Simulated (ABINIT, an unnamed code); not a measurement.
# Do two plane-wave codes agree on Li2HN (R3m)?, part 2 of 2

At matched settings, how closely do two programs agree for Li2HN (R3m)?

ABINIT 10.8.3.22 (patched build) and the unnamed code; PBEsol and many-body steps on it, plane waves. Known limits of the many-body steps: not at the basis limit; coarse k mesh.

So far. Step 3 (Screening, 4×4×4 mesh, 37 bands, screening to 114.3 eV): Local fields lower ε∞ by 12 %. On a Γ-centred mesh this coarse the value itself is usually too large, while a short band sum pulls it down. Step 4 (ABINIT, norm-conserving, Godby-Needs plasmon pole): The gap on the mesh goes from 2.41 eV to 3.94 eV, a correction of +1.53 eV.

**6. ABINIT, norm-conserving, contour deformation**

This step: G0W0 on PBEsol, plane waves, norm-conserving pseudopotentials.

run.abi

```
acell 3*1.0 Angstrom
rprim 
  1.801550854310 1.040125870694 3.032341226900
  -1.801550854310 1.040125870694 3.032341226900
  0.000000000000 -2.080251741389 3.032341226900
ntypat 3
znucl 3 1 7
natom 4
typat 1 1 2 3
xred 
  0.282210000000 0.282210000000 0.282210000000
  0.747246000000 0.747246000000 0.747246000000
  0.088517000000 0.088517000000 0.088517000000
  0.975026000000 0.975026000000 0.975026000000
pp_dirpath "pseudos"
pseudos "Li.upf, H.upf, N.upf"
ecut 36
ngkpt 4 4 4
nshiftk 1
shiftk 0 0 0
kptopt 1
chksymbreak 0
istwfk *1
occopt 1
irdwfk 1
optdriver 4
nband 37
gwcalctyp 2
ecutsigx 36
symsigma 1
nkptgw 1
kptgw 
  0.0000000000 0.0000000000 0.0000000000
bdgw 
  5 8
ecuteps 4.2
irdscr 1
indata_prefix "in"
outdata_prefix "out"
tmpdata_prefix "tmp"
```

Started as:

```console
$ abinit run.abi > log
```

Numbers of over 12 decimals in the logs are rounded to 6 here.

The program printed:

```text
.Version 10.8.3.22 of ABINIT. v10.8.2 released Aug 2026.

 Symmetries : space group R3 m (#160); Bravais hR (rhombohedral)
[... echo of the input left out ...]
== DATASET  1 ==================================================================
-   mpi_nproc: 1, omp_nthreads: -1 (-1 if OMP is not activated)

--- !DatasetInfo
iteration_state: {dtset: 1, }
dimensions: {natom: 4, nkpt: 13, mband: 37, nsppol: 1, nspinor: 1, nspden: 1, mpw: 2393, }
cutoff_energies: {ecut:  36.0, pawecutdg:  -1.0, }
electrons: {nelect:   1.20000000E+01, charge:   0.00000000E+00, occopt:   1.00000000E+00, tsmear:   1.00000000E-02, }

 SIGMA: Calculation of the GW corrections

 Based on a program developped by R.W. Godby, V. Olevano, G. Onida, and L. Reining.
 Incorporated in ABINIT by V. Olevano, G.-M. Rignanese, and M. Torrent.
.Using double precision arithmetic ; gwpc =  8

[... cell and pseudopotentials left out ...]
--------------------------------------------------------------------------------

 ==== K-mesh for the wavefunctions ====
 Number of points in the irreducible wedge :    13
[... list of points left out ...]
 Together with  6 symmetry operations and time-reversal symmetry
 yields    64 points in the full Brillouin Zone.

 ==== Q-mesh for screening function ====
 Number of points in the irreducible wedge :    13
[... list of points left out ...]
 Together with  6 symmetry operations and time-reversal symmetry
 yields    64 points in the full Brillouin Zone.

 vcoul_init : cutoff-mode = AUXILIARY_FUNCTION
 q-points for optical limit:   1
     1)      0.000010    0.000020    0.000030
 setmesh: FFT mesh size selected  =    40x   40x   40
          total number of points  =        64000

 Number of electrons calculated from density =   12.0000; Expected =   12.0000
[...]
number of symmetry operations                       6
 number of k-points in BZ                           64
 number of q-points in BZ                           64
 number of frequencies for dSigma/dE                 9
 frequency step for dSigma/dE [eV]                0.25
 number of omega for Sigma on real axis              0
 max omega for Sigma on real axis  [eV]           0.00
 zcut for avoiding poles [eV]                     0.10

 EPSILON^-1 parameters (SCR file):
 dimension of the eps^-1 matrix on file            101
 dimension of the eps^-1 matrix used               101
 number of plane-waves for wavefunctions          2373
 number of bands                                    37
 number of q-points in IBZ                          13
 number of frequencies                              24
 number of real frequencies                         16
 number of imag frequencies                          8

 matrix elements of self-energy operator (all in [eV])

 Perturbative Calculation

--- !SelfEnergy_ee
iteration_state: {dtset: 1, }
kpoint     : [   0.000,    0.000,    0.000, ]
spin       : 1
KS_gap     :    2.408
QP_gap     :    3.968
Delta_QP_KS:    1.560
data: !SigmaeeData |
     Band     E0 <VxcDFT>   SigX SigC(E0)      Z dSigC/dE  Sig(E)    E-E0       E
        5   1.344 -15.942 -19.982   3.273   0.751  -0.332 -16.518  -0.576   0.768
        5   0.000   0.000   0.000   0.000   0.000   0.000   0.000   0.000   0.000
        6   1.344 -15.942 -19.982   3.273   0.751  -0.332 -16.518  -0.576   0.768
[...]
8   8.129  -9.332  -4.079  -3.678   0.799  -0.252  -8.074   1.257   9.386
        8   0.000   0.000   0.000  -0.002   0.000   0.000  -0.002  -0.002  -0.002

== END DATASET(S) ==============================================================
================================================================================

 -outvars: echo values of variables after computation  --------
           etotal      0.0000000000E+00
            nband          37
             nkpt          13
          spgroup         160
 [... the other variables as echoed above ...]

 Calculation completed.
```

Numbers from this step:

| Property | Result |
| --- | --- |
| G0W0 gap on the points computed | 3.969 eV |
| starting gap on the mesh | 2.408 eV |
| k of the valence top | 0, 0, 0 |
| k of the conduction bottom | 0, 0, 0 |
| Z at the valence top | 0.751 |
| Z at the conduction bottom | 0.804 |
| least direct G0W0 gap on the computed points | 3.969 eV |

Against G0W0 in ABINIT (4×4×4 mesh, 37 bands, screening to 114.3 eV, Godby-Needs plasmon pole), the gap moves by +0.033 eV.

**7. The unnamed code, norm-conserving, Godby-Needs plasmon pole**

This step: unnamed code; G0W0 on PBEsol, plane waves, norm-conserving pseudopotentials.

Now the one-shot GW correction: screening in the RPA, then the self-energy of the levels asked for.

input.yaml

```yaml
crystal:
  lattice:
    - [1.8015508543, 1.0401258707, 3.0323412269]
    - [-1.8015508543, 1.0401258707, 3.0323412269]
    - [0.0, -2.0802517414, 3.0323412269]
  atoms:
    - { symbol: Li, position: [0.28221, 0.28221, 0.28221] }
    - { symbol: Li, position: [0.747246, 0.747246, 0.747246] }
    - { symbol: H, position: [0.088517, 0.088517, 0.088517] }
    - { symbol: "N", position: [0.975026, 0.975026, 0.975026] }
kpoints:
  mp_grid: { grid: [4, 4, 4] }
hamiltonian:
  xc: pbesol
  pseudopotentials: { kind: nc, accuracy: standard }
scf:
  occupations: { method: fixed }
gw:
  n_empty_bands: 31
  ecut_chi: 114.29
  qp_bands: [v2, c2]
  qp_kpoints: [[0.0, 0.0, 0.0]]
  screening: { model: godby_needs }
  pair_densities: pseudo
  plasmon_pole_fit_frequency: 22.0301
basis:
  ecutwfc: 979.61
```

Started as:

```console
$ dft run input.yaml --threads 1 --pin off --max-ram 1382MiB --backend cpu --events-out ev --progress --plain --runs-dir out
```

The program printed:

```text
Warning: basis.ecutwfc = 979.61 eV is below the records' recommended 1142.878222 eV, and the density's cutoff is lower with it unless basis.ecutrho_ratio is high enough to keep the records' density cutoff: compare with a run at a higher cutoff
Engine: dft, aarch64-unknown-linux-gnu
Pseudopotentials: kind: nc
Pseudopotential: Li, nc, valence charge 3, recommended cutoff 1006.821291 eV (normal), Li.nc.paw (PseudoDojo's, or run here from an input of PseudoDojo's; its table is named by hamiltonian.pseudopotentials.accuracy)
Pseudopotential: H, nc, valence charge 1, recommended cutoff 979.609905 eV (normal), H.nc.paw (PseudoDojo's, or run here from an input of PseudoDojo's; its table is named by hamiltonian.pseudopotentials.accuracy)
Pseudopotential: N, nc, valence charge 5, recommended cutoff 1142.878222 eV (normal), N.nc.paw (PseudoDojo's, or run here from an input of PseudoDojo's; its table is named by hamiltonian.pseudopotentials.accuracy)
Functional definition: PBEsol
  exchange = pbesol_x
  correlation = pbesol_c
Crystal: 4 atoms, lattice volume = 34.093 Å³
Basis set: ecut = 979.61 eV, 2373 PW (Γ)
Bands: 10, of which v1, the nominal top of the filled ones, is band 6 counted from 1 (5 counted from 0)
Symmetry: 6 space group operations
Space group: R3m (ITA 160), of the structure as read, at distance tolerance 3.2e-5 Å
k-points: 13 of 64 (time reversal used)
Non-local potential: Li, projectors of the file, l = 0: 2, l = 1: 2
Non-local potential: H, projectors of the file, l = 0: 2, l = 1: 1
Non-local potential: N, projectors of the file, l = 0: 2, l = 1: 2
Initial density: superposition of atomic densities (chi_scale 0.1, normalization cell, long waves kept (reshape's long-wave potential 0.00 eV rms))
Initial wavefunctions: pseudopotential atomic-orbital guess
Functional: x = pbesol(κ = 0.804, μ = 0.123457), c = pbesol(β = 0.046)
SCF iter   1: F=—  HF=-688.638581 eV  |F-HF|=—  |Δ(HF+E_count)|=         —  Δρ=7.36e-2  dr2=2.19e0  ethr=3.10e-3  ⟨swp⟩=6.0  Hψ=799  notcnv=0  defer=25
preconditioner: auto → none  [insulator: Δε(μ)=3.429 eV  Ē_g=13.403 eV  n_scr=8 (ndim 8)  ℏωp=18.0 eV  f_vac=0.000  ε∞_Penn≈2.8]
SCF iter   2: F=—  HF=-688.231801 eV  |F-HF|=—  |Δ(HF+E_count)|=   4.07e-1  Δρ=5.43e-2  dr2=7.08e-1  ethr=3.10e-3  ⟨swp⟩=3.0  Hψ=342  notcnv=0  defer=25
SCF iter   3: F=—  HF=-688.069156 eV  |F-HF|=—  |Δ(HF+E_count)|=   1.63e-1  Δρ=1.79e-2  dr2=7.93e-2  ethr=3.10e-3  ⟨swp⟩=2.6  Hψ=217  notcnv=0  defer=18
SCF iter   4: F=—  HF=-688.055392 eV  |F-HF|=—  |Δ(HF+E_count)|=   1.38e-2  Δρ=2.61e-3  dr2=2.40e-3  ethr=6.61e-4  ⟨swp⟩=2.1  Hψ=175  notcnv=0  defer=26
SCF iter   5: F=—  HF=-688.055560 eV  |F-HF|=—  |Δ(HF+E_count)|=   1.68e-4  Δρ=5.63e-4  dr2=4.22e-5  ethr=2.00e-5  ⟨swp⟩=2.8  Hψ=232  notcnv=0  defer=26
SCF iter   6: F=—  HF=-688.055574 eV  |F-HF|=—  |Δ(HF+E_count)|=   1.46e-5  Δρ=8.87e-5  dr2=1.19e-6  ethr=3.52e-7  ⟨swp⟩=2.1  Hψ=161  notcnv=0  defer=6
SCF iter   7: F=-688.055575 eV  HF=-688.055575 eV  |F-HF|=4.16e-8  |Δ(HF+E_count)|=   3.41e-7  Δρ=2.20e-5  dr2=9.73e-8  ethr=8.33e-10  ⟨swp⟩=5.4  Hψ=560  notcnv=0
SCF 1 converged in 7 iterations: F = -688.055575 eV  dr2 = 9.73e-8
NSCF: frozen V_eff on 13 k-points
G₀W₀ screening: q 1/13
[... further progress lines ...]
NSCF: frozen V_eff on 1 k-points
NSCF: frozen V_eff on 1 k-points
[...]
SCF converged after 7 iterations
Free energy (F): -688.055575 eV
Harris-Foulkes:  -688.055575 eV  (|F-HF|=4.16e-8)
Internal energy: -688.055575 eV  (E = F + TS)
E sigma→0 (E₀):  -688.055575 eV
Fermi energy:    2.633636 eV
--- Per-component energies (eV) ---
  E_band       = -185.521578
  E_kinetic    = 490.974266
  E_local      = -512.462963  (includes V_loc(G=0)·N_el)
  E_nonlocal   = -275.602710
  E_hartree    = 166.649592
  E_xc         = -182.310669
  E_vxc        = -221.732400  (∫ρ·V_xc dr)
  E_ewald      = -375.303091
  E_smearing   = -0.000000  (= −TS)
  E_closure    = 0.000000  (closes the sum)
  Σ components = -688.055575   (vs F -688.055575, Δ=0.00e0)
--- Band table (eV; the first three rows and the last of 13) ---
  k-point 0: bands = ["-41.4923", "-40.9841", "-11.4850", "-0.6986", "2.6336", "2.6336", "5.0375", "9.4120", "11.0552", "11.0552"]
  k-point 1: bands = ["-41.4852", "-40.9875", "-11.3490", "-1.0978", "1.2073", "2.3490", "6.2859", "9.5852", "11.2774", "11.4761"]
  k-point 2: bands = ["-41.4780", "-40.9911", "-11.1997", "-1.6016", "0.4053", "2.1056", "7.3048", "9.5737", "10.8320", "11.0750"]
  k-point 12: bands = ["-41.4819", "-40.9887", "-11.0514", "-3.2679", "2.2067", "2.2067", "8.2544", "9.8606", "11.1084", "11.1084"]
--- G₀W₀: ω_p = 22.0301 eV, 64 q-points, 31 empty bands' worth ---
  eigenvalues of the whole cell's RPA ε∞ on this k-mesh (on a slab, of 1 + 4πα/V) = 3.6185, 3.6687, 3.6687; static W/v taken at q = 0 is 0.273809
  GN-PPA: 184318/575961 pairs with Re ω̃² < 0 across q-mesh
  bands read: the sum over 37 bands ends inside a degenerate multiplet in 2 slots, whose members it reads at an even weight; the widest, k=0: bands 37 to 38 (counted from 1) at 1/2 each
    ik  band        ε_KS         Σx   Σc(E_QP)       V_xc       Z   E_QP_lin       E_QP  E_QP is
     0     5      2.6336   -20.1071     3.5427   -15.9386  0.7710     2.0044     2.0078  root
     0     6      2.6336   -20.1071     3.5427   -15.9386  0.7710     2.0044     2.0078  root
     0     7      5.0375    -5.8187    -3.4976   -10.2549  0.8163     5.9824     5.9761  root
     0     8      9.4120    -4.0806    -4.0172    -9.3326  0.8220    10.6595    10.6467  root
```

The job ended after 8.1 s (1 thread; peak memory 0.28 GiB).

This step gave:

```yaml
g0w0_gap_on_the_points_computed: 3.968 eV
starting_gap_on_the_mesh: 2.404 eV
z_at_the_valence_top: 0.7710
z_at_the_conduction_bottom: 0.8163
k_of_the_valence_top: 0, 0, 0
k_of_the_conduction_bottom: 0, 0, 0
gap_by_the_linearised_equation: 3.978 eV
```

Against G0W0 in ABINIT (4×4×4 mesh, 37 bands, screening to 114.3 eV, Godby-Needs plasmon pole), the gap moves by +0.032 eV.

**8. The unnamed code, PAW, contour deformation**

This step: G0W0 on PBEsol, plane waves, PAW.

input.yaml, as its differences from that of step 7:

```diff
@@ -14,3 +14,2 @@
   xc: pbesol
-  pseudopotentials: { kind: nc, accuracy: standard }
 scf:
@@ -22,6 +21,2 @@
   qp_kpoints: [[0.0, 0.0, 0.0]]
-  screening: { model: godby_needs }
-  pair_densities: pseudo
-  plasmon_pole_fit_frequency: 22.0301
-basis:
-  ecutwfc: 979.61
+  screening: { model: contour_deformation }
```

The program printed:

```text
[...]
Crystal: 4 atoms, lattice volume = 34.093 Å³
Basis set: ecut = 420 eV, 665 PW (Γ)
Bands: 10, of which v1, the nominal top of the filled ones, is band 6 counted from 1 (5 counted from 0)
Symmetry: 6 space group operations
[...]
k-points: 13 of 64 (time reversal used)
[...]
SCF iter   1: F=—  HF=-801.913078 eV  |F-HF|=—  |Δ(HF+E_count)|=         —  Δρ=8.48e-3  dr2=2.46e-2  ethr=1.77e-3  ⟨swp⟩=3.5  Hψ=660  notcnv=0  defer=26
[...]
SCF iter   6: F=-801.905610 eV  HF=-801.905610 eV  |F-HF|=3.21e-9  |Δ(HF+E_count)|=   3.64e-7  Δρ=4.90e-6  dr2=4.43e-9  ethr=8.33e-10  ⟨swp⟩=4.2  Hψ=498  notcnv=0
SCF 1 converged in 6 iterations: F = -801.905610 eV  dr2 = 4.43e-9
[...]
NSCF: frozen V_eff on 13 k-points
G₀W₀ screening: q 1/13
[... further progress lines ...]
[...]
SCF converged after 6 iterations
Free energy (F): -801.905610 eV
[...]
Internal energy: -801.905610 eV  (E = F + TS)
E sigma→0 (E₀):  -801.905610 eV
Fermi energy:    2.721132 eV
[...]
--- Band table (eV; the first three rows and the last of 13) ---
[...]
--- G₀W₀: contour deformation, 6 samples at zero and on the imaginary axis and 2 off it, 64 q-points, 31 empty bands' worth ---
[...]
0     5      2.7211   -20.6230     3.4925   -16.5332  0.7457     2.1168     2.1239  root
     0     6      2.7211   -20.6230     3.4925   -16.5332  0.7457     2.1168     2.1239  root
     0     7      5.1275    -6.5451    -3.5117   -10.9993  0.7967     6.0854     6.0700  root
     0     8      9.4815    -4.1465    -4.0713    -9.3909  0.7925    10.6882    10.6546  root
```

The job ended after 4.9 s (1 thread; peak memory 0.25 GiB).

This step gave:

```
G0W0 gap on the points computed : 3.946 eV
starting gap on the mesh        : 2.406 eV
Z at the valence top            : 0.7457
Z at the conduction bottom      : 0.7967
k of the valence top            : 0, 0, 0
k of the conduction bottom      : 0, 0, 0
gap by the linearised equation  : 3.969 eV
```

Against G0W0 in ABINIT (4×4×4 mesh, 37 bands, screening to 114.3 eV, contour deformation), the gap moves by −0.023 eV.

**9. The unnamed code, norm-conserving, contour deformation**

This step: G0W0 on PBEsol, plane waves, norm-conserving pseudopotentials.

input.yaml, as its differences from that of step 8:

```diff
@@ -14,2 +14,3 @@
   xc: pbesol
+  pseudopotentials: { kind: nc, accuracy: standard }
 scf:
@@ -22 +23,4 @@
   screening: { model: contour_deformation }
+  pair_densities: pseudo
+basis:
+  ecutwfc: 979.61
```

The program printed:

```text
[...]
Crystal: 4 atoms, lattice volume = 34.093 Å³
Basis set: ecut = 979.61 eV, 2373 PW (Γ)
Bands: 10, of which v1, the nominal top of the filled ones, is band 6 counted from 1 (5 counted from 0)
Symmetry: 6 space group operations
[...]
k-points: 13 of 64 (time reversal used)
[...]
E sigma→0 (E₀):  -688.055575 eV
Fermi energy:    2.633636 eV
[...]
--- Band table (eV; the first three rows and the last of 13) ---
[...]
0     5      2.6336   -20.1071     3.5371   -15.9386  0.7459     1.9941     2.0022  root
     0     6      2.6336   -20.1071     3.5371   -15.9386  0.7459     1.9941     2.0022  root
     0     7      5.0375    -5.8187    -3.5113   -10.2549  0.7963     5.9771     5.9623  root
     0     8      9.4120    -4.0806    -4.0741    -9.3326  0.7926    10.6237    10.5898  root
[key lines of the parts left out:]
SCF converged after 7 iterations
Free energy (F): -688.055575 eV
```

It took 9 s on 1 thread; peak memory 0.26 GiB.

Numbers from this step:

```
G0W0 gap on the points computed : 3.960 eV
starting gap on the mesh        : 2.404 eV
k of the valence top            : 0, 0, 0
k of the conduction bottom      : 0, 0, 0
gap by the linearised equation  : 3.983 eV
```

Against G0W0 in ABINIT (4×4×4 mesh, 37 bands, screening to 114.3 eV, contour deformation), the gap moves by −0.009 eV.

**10. The runs together**

Times are wall times on the hardware named with each run, good to a factor of about two.

```
                                              run   mesh  bands  screening cutoff (eV)  DFT gap (eV)  gap on the mesh (eV)  direct (eV)  ε∞ used   time
ABINIT, norm-conserving, Godby-Needs plasmon pole  4×4×4     37                  114.3         2.408                 3.936        3.936     3.63      -
     ABINIT, norm-conserving, contour deformation  4×4×4     37                  114.3         2.408                 3.969        3.969     3.65      -
unnamed code, norm-conserving, Godby-Needs plasmon pole  4×4×4     37                 114.29         2.404                 3.968            -     3.65  8.1 s
                unnamed, PAW, contour deformation  4×4×4     37                 114.29         2.406                 3.946            -     3.66  4.9 s
    unnamed, norm-conserving, contour deformation  4×4×4     37                 114.29         2.404                 3.960            -     3.65    9 s
```

**11. Summary of results**

| Quantity | Value |
| --- | --- |
| ABINIT, norm-conserving, Godby-Needs plasmon pole | 3.936 eV |
| ABINIT, norm-conserving, contour deformation | 3.969 eV |
| unnamed code, norm-conserving, Godby-Needs plasmon pole | 3.968 eV |
| unnamed code, PAW, contour deformation | 3.946 eV |
| unnamed code, norm-conserving, contour deformation | 3.960 eV |
| known limits | not at the basis limit; coarse k mesh |

unnamed code, norm-conserving, Godby-Needs plasmon pole lies +0.032 eV from ABINIT, norm-conserving, Godby-Needs plasmon pole; the starts differ by −0.005 eV and the shifts by +0.037 eV. The unnamed code solves the quasiparticle equation for its root while ABINIT linearises it; linearised, the unnamed code gives 3.978 eV, +0.042 eV from ABINIT. The unnamed code, PAW, contour deformation lies −0.023 eV from ABINIT, norm-conserving, contour deformation; the starts differ by −0.002 eV and the shifts by −0.021 eV. The unnamed code solves the quasiparticle equation for its root while ABINIT linearises it; linearised, the unnamed code gives 3.969 eV, −0.0004 eV from ABINIT. The unnamed code, norm-conserving, contour deformation lies −0.009 eV from ABINIT, norm-conserving, contour deformation; the starts differ by −0.005 eV and the shifts by −0.004 eV. The unnamed code solves the quasiparticle equation for its root while ABINIT linearises it; linearised, the unnamed code gives 3.983 eV, +0.014 eV from ABINIT. Rows with PAW differ in potentials and in the treatment of core-valence exchange; only pairs with norm-conserving files and the same frequency model test the programs themselves. The unnamed code builds its density on the GW mesh itself and its time holds the whole chain; ABINIT read a density from a denser mesh. Bands and cutoff are finite, so the gap is not at the basis limit. The miss can reach some tenths of an eV and take either sign; the mesh is an error of its own. In the G0W0 runs levels were corrected at 1 k point alone, so a gap called «on the mesh» is the least over those, and an edge elsewhere would be missed. The 4×4×4 mesh is coarse for this cell (its supercell is 15 Å along the shortest edge). The RPA ε∞ on it, from the PBEsol start, is 3.62 and 3.67; such meshes misread the long-range screening, most where the gap is narrow.

[Paths, hosts, dates, memory and timing lines, banners, echoed tables and standing remarks are left out of the program output.]

[Logs are printed without paths, hosts, clocks, repeated set-up lines and the standing remarks that a program may print on its own settings, such as how far it seeks lower states.]

[Runs of the session that timed out or met a known fault of the program may be left out.]

[Hosts, paths, dates, database ids (printed as entryN), source tags and the programs' standing remarks are cut or masked in the printed files.]

[G0W0 gaps are taken among the corrected bands and points alone; a level outside them can change the order at an edge.]

[Where the unnamed code stands beside ABINIT at settings called matched, ABINIT's density can come from a denser mesh and the files from another edition; pairs whose starting gaps differed by over 0.03 eV were left out, so agreement reads better than it is.]
